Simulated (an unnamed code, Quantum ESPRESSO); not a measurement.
# NaF (Villiaumite): heat capacity C_V against temperature, fitted and tested on a withheld row

System: NaF (Villiaumite), 1 Na and 1 F in the cell, space group Fm-3m. Cell as run: a = 3.199, b = 3.199, c = 3.199 Å, angles 60.0, 60.0, 60.0°, 2 atoms.

Method: DFT LDA, scalar-relativistic, plane waves, GBRV ultrasoft pseudopotentials (Quantum ESPRESSO 7.5). Settings shared by all rows: cutoff 45 Ry, 8×8×8 k-mesh, fixed occupations, 4×4×4 q-mesh, acoustic sum rule “simple”, DOS mesh 17×17×17. QE GBRV and the unnamed code, PAW differ by 7.4 cm⁻¹ in the root mean square and by 11.6 cm⁻¹ at most, 2.9 % of the highest mode compared (acoustic modes at Γ left out; ph.x's values are those before the sum rule); the two use different potentials, and the cell was not relaxed for the second set. These are harmonic frequencies at zero temperature: anharmonic shifts and linewidths and thermal expansion are left out.

Harmonic thermodynamic functions per atom, summed over the density of states scaled to three modes an atom; melting is ignored.

Results; the value marked ? is withheld:

```csv
temperature (K),heat capacity C_V (J/mol-atom/K)
0,0.00
50,2.48
100,10.57
200,19.40
300,22.22
400,23.35
500,23.90
600,24.22
700,24.40
800,24.53
900,24.62
1000,?
```

Choose a law, fit it, and give the withheld heat capacity C_V (temperature = 1000 K).

**Law.** At high temperature the harmonic heat capacity approaches 3R as C_V = 3R (1 − Θ²/20T² + b/T⁴), a parabola in 1/T², with Θ the second-moment Debye temperature. Only rows above 0.85 × 3R are used. In symbols, C_V = c0 + c1 w + c2 w², w = 10⁴/T², with heat capacity C_V in J/mol-atom/K.

**Fit.** Least squares on 7 rows gives c0 = 24.9457, c1 = -26.901 and c2 = 21.3548.

```csv
temperature (K),w,computed,fit,computed − fit
300,0.11111,22.22,22.220,0.000
400,0.0625,23.35,23.348,0.002
500,0.04,23.90,23.904,-0.004
600,0.027778,24.22,24.215,0.005
700,0.020408,24.40,24.406,-0.006
800,0.015625,24.53,24.531,-0.001
900,0.012346,24.62,24.617,0.003
```

The intercept, 24.95, stands against 3R = 24.94 J/(mol K). From the linear term, Θ = √(−20 × 10⁴ c1 / c0) = 464 K.

**Prediction.** At temperature = 1000 K, w = 0.01, so the law predicts 24.679 J/mol-atom/K. The computed value is 24.68 J/mol-atom/K, within one unit of its last digit of the prediction. The row lies beyond the fitted rows, so this is an extrapolation. The miss is of the size of the rounding of the printed values.

Wall times in the study that this comes from, which may hold more runs than are used here (LDA, NaF, 2 atoms, k-mesh 8×8×8, cutoff 45 Ry), on shared hosts:

| program | run | q-mesh | hardware | wall time |
| --- | --- | --- | --- | --- |
| Quantum ESPRESSO's pw.x | SCF | – | 2 MPI ranks of AMD EPYC 9R14 (Zen 4) | 2.2 s |
| Quantum ESPRESSO's ph.x | phonons by linear response | 4×4×4 | 2 MPI ranks of AMD EPYC 9R14 (Zen 4) | 5.7 min |
| Quantum ESPRESSO's matdyn.x | phonon density of states | 4×4×4 | 1 thread of AMD EPYC 9R14 (Zen 4) | 5.9 s |

Each time is that of one step. Some steps read the files of earlier runs, which need not all be listed here.

[Host names and launcher messages were left out of these logs when they were recorded.]

[Logs are printed without paths, hosts, clocks, repeated set-up lines and the standing remarks that a program may print on its own settings, such as how far it seeks lower states.]

[Hosts, paths, dates, database ids (printed as entryN), source tags and the programs' standing remarks are cut or masked in the printed files.]
